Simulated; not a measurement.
## Moving the knobs of a GW run on ZrTiO4 (P2_12_12)

Aim: change settings of a G0W0 run on ZrTiO4 (P2_12_12) and see what moves.

Main program and level: unnamed code; G0W0 on LDA, plane waves, PAW; PAW set soft_1.

## 1. Set-up

Symmetry: P2_12_12, No. 18, orthorhombic system. Conventional cell: a = 4.743 Å, b = 5.104 Å, c = 5.651 Å, α = 90.00°, β = 90.00°, γ = 90.00°. Nearest to Zr lie 6 O at 2.03 to 2.21 Å. Ti has 6 O at 1.90 to 2.06 Å nearest. O has 2 Ti at 1.90 to 2.02 Å and 1 Zr at 2.21 Å nearest. Nearest to O lie 2 Zr at 2.03 to 2.06 Å and 1 Ti at 2.06 Å. Farther neighbours and most contacts between anions are not listed.

Structure file:

```cif
data_structure
_symmetry_space_group_name_H-M 'P 1'
_symmetry_Int_Tables_number 1
_cell_length_a 4.7427
_cell_length_b 5.1038
_cell_length_c 5.6507
_cell_angle_alpha 90.000
_cell_angle_beta 90.000
_cell_angle_gamma 90.000
_cell_volume 136.78
loop_
_atom_site_label
_atom_site_type_symbol
_atom_site_fract_x
_atom_site_fract_y
_atom_site_fract_z
_atom_site_occupancy
Zr1 Zr 0.00000 0.50000 0.42203 1
Zr2 Zr 0.50000 0.00000 0.57797 1
Ti3 Ti 0.00000 0.00000 0.07107 1
Ti4 Ti 0.50000 0.50000 0.92893 1
O5 O 0.73671 0.17689 0.87517 1
O6 O 0.76329 0.67689 0.12483 1
O7 O 0.23671 0.32311 0.12483 1
O8 O 0.26329 0.82311 0.87517 1
O9 O 0.28320 0.33981 0.64871 1
O10 O 0.21680 0.83981 0.35129 1
O11 O 0.78320 0.16019 0.35129 1
O12 O 0.71680 0.66019 0.64871 1
```

The cell and positions are those that the Materials Project relaxed with its own functionals (PBE, PBE+U or r2SCAN), kept fixed.

## 2. The base run: 2×2×2 mesh, 310 empty bands, screening to 100 eV, PAW set soft_1 files

Now the one-shot GW correction: screening in the RPA, then the self-energy of the levels asked for. This step takes PAW set soft_1 files.

Contents of input.yaml:

```yaml
crystal:
  lattice:
    - [4.74274337, 0.0, 0.0]
    - [0.0, 5.10380047, 0.0]
    - [0.0, 0.0, 5.65073233]
  atoms:
    - { symbol: Zr, position: [0.0, 0.5, 0.42203222] }
    - { symbol: Zr, position: [0.5, 0.0, 0.57796778] }
    - { symbol: Ti, position: [0.0, 0.0, 0.07107427] }
    - { symbol: Ti, position: [0.5, 0.5, 0.92892573] }
    - { symbol: O, position: [0.73671485, 0.17688986, 0.87517424] }
    - { symbol: O, position: [0.76328515, 0.67688986, 0.12482576] }
    - { symbol: O, position: [0.23671485, 0.32311014, 0.12482576] }
    - { symbol: O, position: [0.26328515, 0.82311014, 0.87517424] }
    - { symbol: O, position: [0.28320287, 0.33981253, 0.64871139] }
    - { symbol: O, position: [0.21679713, 0.83981253, 0.35128861] }
    - { symbol: O, position: [0.78320287, 0.16018747, 0.35128861] }
    - { symbol: O, position: [0.71679713, 0.66018747, 0.64871139] }
kpoints:
  mp_grid: { grid: [2, 2, 2] }
hamiltonian:
  xc: lda
  pseudopotentials: { kind: paw, paw: { folder: soft_1 }, xc_functional: pbe }
scf:
  occupations: { method: fixed }
gw:
  n_empty_bands: 310
  ecut_chi: 100
  qp_bands: [v4, c4]
  qp_kpoints: band_edges
  screening: { model: contour_deformation }
```

Run with:

```
$ dft run input.yaml --threads 2 --pin off --max-ram 92160MiB --backend cuda --events-out ev --progress --plain --runs-dir out --devices 1 --max-vram 13GiB
```

Numbers of over 12 decimals in the logs are rounded to 6 here.

Output:

```text
GPUs: using 1 of 1 available (devices: 1).
Engine: dft, x86_64-unknown-linux-gnu
Pseudopotentials: kind: paw
Pseudopotential: Zr, paw, valence charge 12, recommended cutoff 420 eV (normal), soft_1/Zr.paw
Pseudopotential: Ti, paw, valence charge 12, recommended cutoff 420 eV (normal), soft_1/Ti.paw
Pseudopotential: O, paw, valence charge 6, recommended cutoff 420 eV (normal), soft_1/O.paw
Functional definition: SPW92
  exchange = slater_x
  correlation = pw_c
device memory: the entry about to start is reckoned to put 1.7 GiB on a device that reports 59.1 GiB free (of which the cap on the GPU budget leaves the run 13.0 GiB)
GPU FFT provider: cuFFT
GPU libraries: cuBLAS 13.8.2, cuFFT 12.4.0, cuSOLVER 12.3.4
Crystal: 12 atoms, lattice volume = 136.782 Å³
Basis set: ecut = 420 eV, 2673 PW (Γ)
Bands: 60, of which v1, the nominal top of the filled ones, is band 48 counted from 1 (47 counted from 0)
Symmetry: 4 space group operations
Space group: P21212 (ITA 18), of the structure as read, at distance tolerance 5.2e-5 Å
k-points: 8
Non-local potential: Zr, projectors of the file, l = 0: 3, l = 1: 2, l = 2: 2, l = 3: 1
Non-local potential: Ti, projectors of the file, l = 0: 3, l = 1: 2, l = 2: 3, l = 3: 1
Non-local potential: O, projectors of the file, l = 0: 2, l = 1: 2, l = 2: 1
PAW form: soft (Blöchl's): semilocal exchange-correlation on the pseudo side does not see the compensation charge
PAW frozen core: Zr, regenerated for the run's functional, and the local potential with it (the file was generated under x = pbe(κ = 0.804, μ = 0.219515), c = pbe(β = 0.066725))
PAW frozen core: Ti, regenerated for the run's functional, and the local potential with it (the file was generated under x = pbe(κ = 0.804, μ = 0.219515), c = pbe(β = 0.066725))
PAW frozen core: O, regenerated for the run's functional, and the local potential with it (the file was generated under x = pbe(κ = 0.804, μ = 0.219515), c = pbe(β = 0.066725))
PAW one-centre angular grid: Zr, 590 points (default); XC on 64 Gauss nodes
PAW one-centre angular grid: Ti, 590 points (default); XC on 64 Gauss nodes
PAW one-centre angular grid: O, 110 points (default); XC on 64 Gauss nodes
Initial density: superposition of atomic densities (chi_scale 0.1, normalization cell, long waves kept (reshape's long-wave potential 0.06 eV rms))
Initial wavefunctions: pseudopotential atomic-orbital guess
GPU buffer pool allocated for 46080 grid points (all kernels)
GPU transforms: local potential and band sums: pruned to the plane-wave sphere, on 32×36×40
Functional: x = slater, c = lda
SCF iter   1: F=—  HF=-17517.770830 eV  |F-HF|=—  |Δ(HF+E_count)|=         —  Δρ=5.67e-2  dr2=4.55e0  ethr=3.10e-3  ⟨swp⟩=3.4  Hψ=1424  notcnv=0  defer=38
[...]
NSCF: frozen V_eff on 8 k-points
[...]
device memory: the entry about to start is reckoned to put 3.0 GiB on a device that reports 62.7 GiB free (of which the cap on the GPU budget leaves the run 13.0 GiB)
NSCF: frozen V_eff on 8 k-points
G₀W₀ screening: q 1/8
[... further progress lines ...]
SCF converged after 10 iterations
Free energy (F): -17516.866995 eV
Harris-Foulkes:  -17516.866995 eV  (|F-HF|=1.27e-9)
Internal energy: -17516.866995 eV  (E = F + TS)
E sigma→0 (E₀):  -17516.866995 eV
Fermi energy:    8.631895 eV
--- Per-component energies (eV) ---
  E_band       = -636.977451
  E_kinetic    = 2527.571745
  E_local      = -5804.372300  (includes V_loc(G=0)·N_el)
  E_nonlocal   = 707.974579
  E_hartree    = 2100.580963
  E_xc         = -1102.569337
  E_vxc        = -1381.682450  (∫ρ·V_xc dr)
  E_paw        = -8911.436146  (= ΣΔE_a)
  E_vpaw       = -887.637304  (= ΣTr[D̂ρ^β])
  E_aug_tail   = 0.006144  (compensation charges beyond the density's cutoff)
  E_ewald      = -7036.790716
  E_core_change = 2.168073  (= ΣΔE_core)
  E_smearing   = -0.000000  (= −TS)
  E_closure    = -0.000000  (closes the sum)
  Σ components = -17516.866995   (vs F -17516.866995, Δ=0.00e0)
--- Band table (eV; the first three rows and the last of 8) ---
  k-point 0: bands = [... 44 lower, 8.1738, 8.3120, 8.5797, 8.6319, 11.2934, 11.6139, 11.6778, 12.1843, ... 8 higher]
  k-point 1: bands = [... 44 lower, 7.7204, 7.7817, 8.4861, 8.5785, 11.3696, 11.8181, 11.9626, 12.1276, ... 8 higher]
  k-point 2: bands = [... 44 lower, 8.2187, 8.2187, 8.4812, 8.4812, 11.3928, 11.3928, 12.2346, 12.2346, ... 8 higher]
  k-point 7: bands = [... 44 lower, 7.8894, 7.8894, 7.9188, 7.9188, 11.7864, 11.7864, 11.8253, 11.8253, ... 8 higher]
--- G₀W₀: contour deformation, 6 samples at zero and on the imaginary axis and 1 off it, 8 q-points, 310 empty bands' worth ---
  eigenvalues of the whole cell's RPA ε∞ on this k-mesh (on a slab, of 1 + 4πα/V) = 5.8715, 6.4951, 6.7057; static W/v taken at q = 0 is 0.156349
  gw.qp_kpoints: band_edges: 8 of 8 stored k-points solved, in 1 pass; an edge of the gap read off the rows below is read off those points alone
    ik  band        ε_KS         Σx   Σc(E_QP)       V_xc       Z   E_QP_lin       E_QP  E_QP is
     0    45      8.1738   -25.8516     4.5376   -21.2349  0.7296     8.0946     8.0948  root
     0    46      8.3120   -25.6281     4.7964   -20.6759  0.7263     8.1557     8.1562  root
     0    47      8.5797   -25.8278     4.8993   -20.7612  0.7293     8.4120     8.4125  root
     0    48      8.6319   -25.7071     4.7103   -20.9337  0.7206     8.5687     8.5688  root
     0    49     11.2934   -13.2612    -7.2745   -22.2356  0.7181    13.0695    12.9933  root
     0    50     11.6139   -13.7267    -7.0810   -22.4512  0.7128    13.3350    13.2574  root
     0    51     11.6778   -13.5824    -6.7209   -21.9230  0.7230    13.3647    13.2974  root
     0    52     12.1843   -14.4348    -7.1760   -23.2319  0.6991    13.8982    13.8055  root
[...]
7    49     11.7864   -13.7080    -7.1889   -22.5345  0.7099    13.5061    13.4239  root
     7    50     11.7864   -13.7080    -7.1889   -22.5345  0.7099    13.5061    13.4239  root
     7    51     11.8253   -13.6414    -6.9511   -22.2203  0.7155    13.5286    13.4531  root
     7    52     11.8253   -13.6414    -6.9511   -22.2203  0.7155    13.5286    13.4531  root
```

Run time: 16 s. Hardware: 1 × NVIDIA H100 80GB HBM3 (shared by 6 runs) with 2 threads of AMD EPYC 7R13 (Zen 3), shared host; peak memory 1.4 GiB.

In the SCF lines HF is the Harris–Foulkes energy and dr2 the Hartree energy of the density residual, in eV; the loop may stop once dr2 is under the threshold and the program's other checks hold. Hψ counts applications of the Hamiltonian.

Numbers from this step:

```yaml
bands_summed: 358
rpa_eps_infinity_on_this_mesh_eigenvalues: 5.871, 6.495, 6.706
plane_waves_in_the_screening_matrix: 303
q_points_in_the_mesh: 8
g0w0_gap_on_the_mesh: 4.425 eV
k_of_the_valence_top: 0, 0, 0
k_of_the_conduction_bottom: 0, 0, 0
starting_gap_on_the_mesh: 2.662 eV
z_at_the_valence_top: 0.7206
z_at_the_conduction_bottom: 0.7181
least_direct_g0w0_gap_on_the_computed_points: 4.425 eV
```

The gap on the mesh goes from 2.66 eV to 4.42 eV, a correction of +1.76 eV. Between the two edge states, bare exchange in place of the xc potential would open the gap by 13.75 eV, and correlation takes back 11.98 eV.

## 3. Variant: potentials

Other atomic data (norm-conserving) test the pseudisation: the cutoff goes from 420 to 1142.88 eV, with the same valence electrons.

This step: G0W0 on LDA, plane waves, norm-conserving pseudopotentials.

Changes to input.yaml since step 2:

```diff
@@ -22,3 +22,3 @@
   xc: lda
-  pseudopotentials: { kind: paw, paw: { folder: soft_1 }, xc_functional: pbe }
+  pseudopotentials: { kind: nc }
 scf:
```

Output:

```text
GPUs: using 1 of 1 available (devices: 1).
[...]
GPU FFT provider: cuFFT
GPU libraries: cuBLAS 13.8.2, cuFFT 12.4.0, cuSOLVER 12.3.4
Crystal: 12 atoms, lattice volume = 136.782 Å³
Basis set: ecut = 1142.878222 eV, 12005 PW (Γ)
Bands: 60, of which v1, the nominal top of the filled ones, is band 48 counted from 1 (47 counted from 0)
Symmetry: 4 space group operations
[...]
k-points: 8
[...]
GPU buffer pool allocated for 207360 grid points (all kernels)
[...]
SCF iter   1: F=—  HF=-9605.451641 eV  |F-HF|=—  |Δ(HF+E_count)|=         —  Δρ=6.29e-2  dr2=5.43e0  ethr=3.10e-3  ⟨swp⟩=5.0  Hψ=1575  notcnv=0  defer=73
[...]
SCF iter  10: F=-9603.773970 eV  HF=-9603.773970 eV  |F-HF|=3.82e-11  |Δ(HF+E_count)|=   3.34e-8  Δρ=1.61e-6  dr2=2.03e-9  ethr=1.04e-10  ⟨swp⟩=13.1  Hψ=1724  notcnv=0
SCF 1 converged in 10 iterations: F = -9603.773970 eV  dr2 = 2.03e-9
[...]
0    45      8.2696   -25.9587     4.5594   -21.3067  0.7301     8.1769     8.1771  root
     0    46      8.4147   -25.6464     4.7941   -20.6848  0.7262     8.2468     8.2473  root
     0    47      8.6832   -25.8919     4.9012   -20.8102  0.7295     8.5021     8.5027  root
     0    48      8.7323   -25.7636     4.7231   -20.9624  0.7209     8.6541     8.6542  root
     0    49     11.4247   -13.2038    -7.2509   -22.1747  0.7193    13.2223    13.1447  root
     0    50     11.7389   -13.6718    -7.0608   -22.3964  0.7141    13.4818    13.4028  root
     0    51     11.8040   -13.5215    -6.6990   -21.8597  0.7243    13.5115    13.4431  root
     0    52     12.3129   -14.3938    -7.1567   -23.1903  0.7002    14.0468    13.9528  root
[...]
7    49     11.9135   -13.6580    -7.1608   -22.4758  0.7112    13.6539    13.5704  root
     7    50     11.9135   -13.6580    -7.1608   -22.4758  0.7112    13.6539    13.5704  root
     7    51     11.9535   -13.5919    -6.9292   -22.1679  0.7167    13.6769    13.6003  root
     7    52     11.9535   -13.5919    -6.9292   -22.1679  0.7167    13.6769    13.6003  root
[key lines of the parts left out:]
SCF converged after 10 iterations
Free energy (F): -9603.773970 eV
Fermi energy:    8.732258 eV
```

Elapsed: 18 s, on 1 × NVIDIA H100 80GB HBM3 (shared by 6 runs) with 2 threads; peak memory 1.9 GiB.

The G0W0 gap on the mesh is 4.490 eV.

Against the base:

| setting | base | variant |
| --- | --- | --- |
| files | PAW set soft_1 | norm-conserving |

| quantity | variant | base |
| --- | --- | --- |
| starting gap on the mesh | 2.692 | 2.662 |
| G0W0 gap on the mesh | 4.490 | 4.425 |
| least direct G0W0 gap on the computed points | 4.490 | 4.425 |
| Z at the valence top | 0.721 | 0.721 |
| Z at the conduction bottom | 0.719 | 0.718 |

## 4. Variant: potentials

This step: G0W0 on LDA, plane waves, PAW.

Changes to input.yaml since step 3:

```diff
@@ -22,3 +22,3 @@
   xc: lda
-  pseudopotentials: { kind: nc }
+  pseudopotentials: { kind: paw, source: dft }
 scf:
```

Output:

```text
GPUs: using 1 of 1 available (devices: 1).
[...]
GPU FFT provider: cuFFT
GPU libraries: cuBLAS 13.8.2, cuFFT 12.4.0, cuSOLVER 12.3.4
Crystal: 12 atoms, lattice volume = 136.782 Å³
Basis set: ecut = 930 eV, 8803 PW (Γ)
Bands: 60, of which v1, the nominal top of the filled ones, is band 48 counted from 1 (47 counted from 0)
Symmetry: 4 space group operations
[...]
k-points: 8
[...]
GPU buffer pool allocated for 207360 grid points (all kernels)
[...]
SCF iter   1: F=—  HF=-17522.768398 eV  |F-HF|=—  |Δ(HF+E_count)|=         —  Δρ=9.47e-2  dr2=1.78e1  ethr=3.10e-3  ⟨swp⟩=3.8  Hψ=1403  notcnv=0  defer=58
[...]
SCF iter  10: F=-17518.278819 eV  HF=-17518.278819 eV  |F-HF|=4.47e-9  |Δ(HF+E_count)|=   4.67e-8  Δρ=3.69e-6  dr2=1.35e-8  ethr=1.04e-10  ⟨swp⟩=11.9  Hψ=1865  notcnv=0
SCF 1 converged in 10 iterations: F = -17518.278819 eV  dr2 = 1.35e-8
[...]
0    45      8.1499   -25.8629     4.5335   -21.2415  0.7297     8.0618     8.0620  root
     0    46      8.2914   -25.6111     4.7846   -20.6622  0.7262     8.1266     8.1271  root
     0    47      8.5586   -25.8258     4.8885   -20.7611  0.7293     8.3820     8.3825  root
     0    48      8.6097   -25.7026     4.7033   -20.9272  0.7206     8.5375     8.5376  root
     0    49     11.2722   -13.2378    -7.2674   -22.2001  0.7184    13.0427    12.9671  root
     0    50     11.5918   -13.7044    -7.0741   -22.4171  0.7131    13.3073    13.2304  root
     0    51     11.6556   -13.5585    -6.7149   -21.8879  0.7233    13.3367    13.2701  root
     0    52     12.1651   -14.4172    -7.1703   -23.2034  0.6993    13.8728    13.7810  root
[...]
7    49     11.7657   -13.6880    -7.1808   -22.5014  0.7102    13.4797    13.3983  root
     7    50     11.7657   -13.6880    -7.1808   -22.5014  0.7102    13.4797    13.3983  root
     7    51     11.8040   -13.6187    -6.9449   -22.1862  0.7157    13.5013    13.4265  root
     7    52     11.8040   -13.6187    -6.9449   -22.1862  0.7157    13.5013    13.4265  root
[key lines of the parts left out:]
SCF converged after 10 iterations
Free energy (F): -17518.278819 eV
Fermi energy:    8.609709 eV
```

Wall time 22 s (1 × NVIDIA H100 80GB HBM3 (shared by 6 runs) with 2 threads); peak memory 1.8 GiB; 30 s of CPU time.

The G0W0 gap on the mesh is 4.429 eV.

Against the base:

| setting | base | variant |
| --- | --- | --- |
| files | PAW set soft_1 | hard PAW |

| quantity | variant | base |
| --- | --- | --- |
| starting gap on the mesh | 2.663 | 2.662 |
| G0W0 gap on the mesh | 4.429 | 4.425 |
| least direct G0W0 gap on the computed points | 4.429 | 4.425 |
| Z at the valence top | 0.721 | 0.721 |
| Z at the conduction bottom | 0.718 | 0.718 |

## 5. Variant: frequency model

A plasmon pole stands in for the full frequency dependence of the screening; this run shows what that costs in accuracy.

This step: G0W0 on LDA, plane waves, PAW; PAW set soft_1.

Changes to input.yaml since step 4:

```diff
@@ -22,3 +22,3 @@
   xc: lda
-  pseudopotentials: { kind: paw, source: dft }
+  pseudopotentials: { kind: paw, paw: { folder: soft_1 }, xc_functional: pbe }
 scf:
@@ -30,2 +30,2 @@
   qp_kpoints: band_edges
-  screening: { model: contour_deformation }
+  screening: { model: godby_needs }
```

Output:

```text
GPUs: using 1 of 1 available (devices: 1).
[...]
GPU FFT provider: cuFFT
GPU libraries: cuBLAS 13.8.2, cuFFT 12.4.0, cuSOLVER 12.3.4
Crystal: 12 atoms, lattice volume = 136.782 Å³
Basis set: ecut = 420 eV, 2673 PW (Γ)
Bands: 60, of which v1, the nominal top of the filled ones, is band 48 counted from 1 (47 counted from 0)
Symmetry: 4 space group operations
[...]
k-points: 8
[...]
GPU buffer pool allocated for 46080 grid points (all kernels)
[...]
SCF iter   1: F=—  HF=-17517.770830 eV  |F-HF|=—  |Δ(HF+E_count)|=         —  Δρ=5.67e-2  dr2=4.55e0  ethr=3.10e-3  ⟨swp⟩=3.4  Hψ=1424  notcnv=0  defer=38
[...]
SCF iter  10: F=-17516.866995 eV  HF=-17516.866995 eV  |F-HF|=1.27e-9  |Δ(HF+E_count)|=   4.00e-9  Δρ=1.72e-6  dr2=3.25e-9  ethr=1.04e-10  ⟨swp⟩=10.5  Hψ=1559  notcnv=0
SCF 1 converged in 10 iterations: F = -17516.866995 eV  dr2 = 3.25e-9
[...]
0    47      8.5797   -25.8278     4.9406   -20.7612  0.7748     8.4537     8.4538  root
     0    48      8.6319   -25.7071     4.7643   -20.9337  0.7710     8.6227     8.6227  root
     0    49     11.2934   -13.2612    -7.1195   -22.2356  0.7760    13.1769    13.1484  root
     0    50     11.6139   -13.7267    -6.9004   -22.4512  0.7749    13.4738    13.4379  root
     0    51     11.6778   -13.5824    -6.5589   -21.9230  0.7805    13.4814    13.4594  root
     0    52     12.1843   -14.4348    -6.8717   -23.2319  0.7683    14.0952    14.1099  root
[...]
2    51     12.2346   -14.1735    -6.7786   -22.7997  0.7718    14.1149    14.0821  root ?
     2    52     12.2346   -14.1735    -6.7786   -22.7997  0.7718    14.1149    14.0821  root ?
[...]
7    49     11.7864   -13.7080    -6.9953   -22.5345  0.7739    13.6582    13.6176  root
     7    50     11.7864   -13.7080    -6.9953   -22.5345  0.7739    13.6582    13.6176  root
     7    51     11.8253   -13.6414    -6.7684   -22.2203  0.7766    13.6695    13.6359  root
     7    52     11.8253   -13.6414    -6.7684   -22.2203  0.7766    13.6695    13.6359  root
[key lines of the parts left out:]
SCF converged after 10 iterations
Free energy (F): -17516.866995 eV
Fermi energy:    8.631895 eV
```

Elapsed: 15 s, on 1 × NVIDIA H100 80GB HBM3 (shared by 6 runs) with 2 threads; peak memory 1.4 GiB.

The G0W0 gap on the mesh is 4.526 eV.

Against the base:

| setting | base | variant |
| --- | --- | --- |
| frequency model | contour deformation | plasmon pole |

| quantity | variant | base |
| --- | --- | --- |
| starting gap on the mesh | 2.662 | 2.662 |
| G0W0 gap on the mesh | 4.526 | 4.425 |
| least direct G0W0 gap on the computed points | 4.526 | 4.425 |
| Z at the valence top | 0.771 | 0.721 |
| Z at the conduction bottom | 0.776 | 0.718 |

## 6. Summary of results

```
base            : 4.42 eV, 16 s
potentials      : 4.49 eV, 18 s
potentials      : 4.43 eV, 22 s
frequency model : 4.53 eV, 15 s
```

What this shows: Potentials: the gap moves by +0.07 eV (the plane-wave cutoff goes from 420 to 1142.88 eV). Potentials: the gap moves by +0.005 eV (the plane-wave cutoff goes from 420 to 930 eV). Frequency model: the gap moves by +0.10 eV. All runs here use a coarse mesh and modest cutoffs; they test settings and are not final values. The 2×2×2 mesh is coarse for this cell (its supercell is 9 Å along the shortest edge). The RPA ε∞ on it, from the LDA start, is 5.87, 6.50 and 6.71; such meshes misread the long-range screening, most where the gap is narrow. The many-body steps are scalar-relativistic: spin-orbit coupling is not in them.

[Paths, hosts, dates, memory and timing lines, banners, echoed tables and standing remarks are left out of the program output.]

[Logs are printed without paths, hosts, clocks, repeated set-up lines and the standing remarks that a program may print on its own settings, such as how far it seeks lower states.]

[Runs of the session that timed out or met a known fault of the program may be left out.]

[Cells called generated may have been cut or substituted from an entry of the Crystallography Open Database or the Materials Project.]

[Hosts, paths, dates, database ids (printed as entryN), source tags and the programs' standing remarks are cut or masked in the printed files.]
